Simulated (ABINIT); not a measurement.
AlAs (F-43m): how ε∞ follows the gap

The empty bands of AlAs (F-43m) are shifted up rigidly by Δ, and ε∞ is computed for each shift.

The structure is cubic, space group F-43m (No. 216). Conventional cell: a = 5.661 Å, b = 5.661 Å, c = 5.661 Å, α = 90.00°, β = 90.00°, γ = 90.00°. As on site c is surrounded by 4 Al at 2.45 Å. Al on site a has 4 As at 2.45 Å as nearest neighbours.

Method: ABINIT 10.8.3, LDA, independent particles, k-mesh 10×10×10, Lorentzian half width 0.04 eV.

Launch of the response step: `optic optic.abi`. The series took 57 s in all, its band step included, on 4 threads of Intel(R) Xeon(R) Processor @ 2.70GHz, on a shared host.

| Δ (eV) | ε∞ |
| --- | --- |
| 0.00 | 10.441 |
| 0.40 | 9.616 |
| 0.80 | ? |
| 1.20 | 8.356 |
| 1.60 | 7.861 |
| 2.00 | 7.431 |

With one effective transition at E₀ and fixed dipole strength, ε∞ − 1 = A/(E₀ + Δ), so 1/(ε∞ − 1) is linear in Δ.

Working, on the rows shown:

| x = Δ (eV) | y = 1/(ε∞ − 1) |
| --- | --- |
| 0 | 0.105921 |
| 0.4 | 0.116063 |
| 1.2 | 0.135943 |
| 1.6 | 0.145751 |
| 2 | 0.155497 |

Means: x̄ = 1.04, ȳ = 0.13184. Σ(x − x̄)(y − ȳ) = 0.06821, Σ(x − x̄)² = 2.752. Slope = 0.06821 / 2.752 = 0.02479; intercept = ȳ − slope · x̄ = 0.10606. Turned back into ε∞, the line misses the rows shown by at most 0.012.

Problem. Predict the last column of the withheld row from the fit.

Solution. At x = 0.8 the line gives y = 0.12589, that is 8.944. The run gave 8.933, so the interpolation is off by 0.011, 0.4 % of the range in the table.

Refitted with all rows, the slope is 0.02477 and the intercept 0.1061. These give E₀ = intercept/slope = 4.3 eV, far above the least direct gap of 1.84 eV: most of the screening comes from transitions well over the edge. Over the first step ε∞ falls by 20 % per eV. Excitons are left out and so are local fields; LDA gaps are as a rule too small. The values come from a sum over the points of one k-mesh and carry its error, which grows as the direct gap shrinks. Spin-orbit coupling is left out.
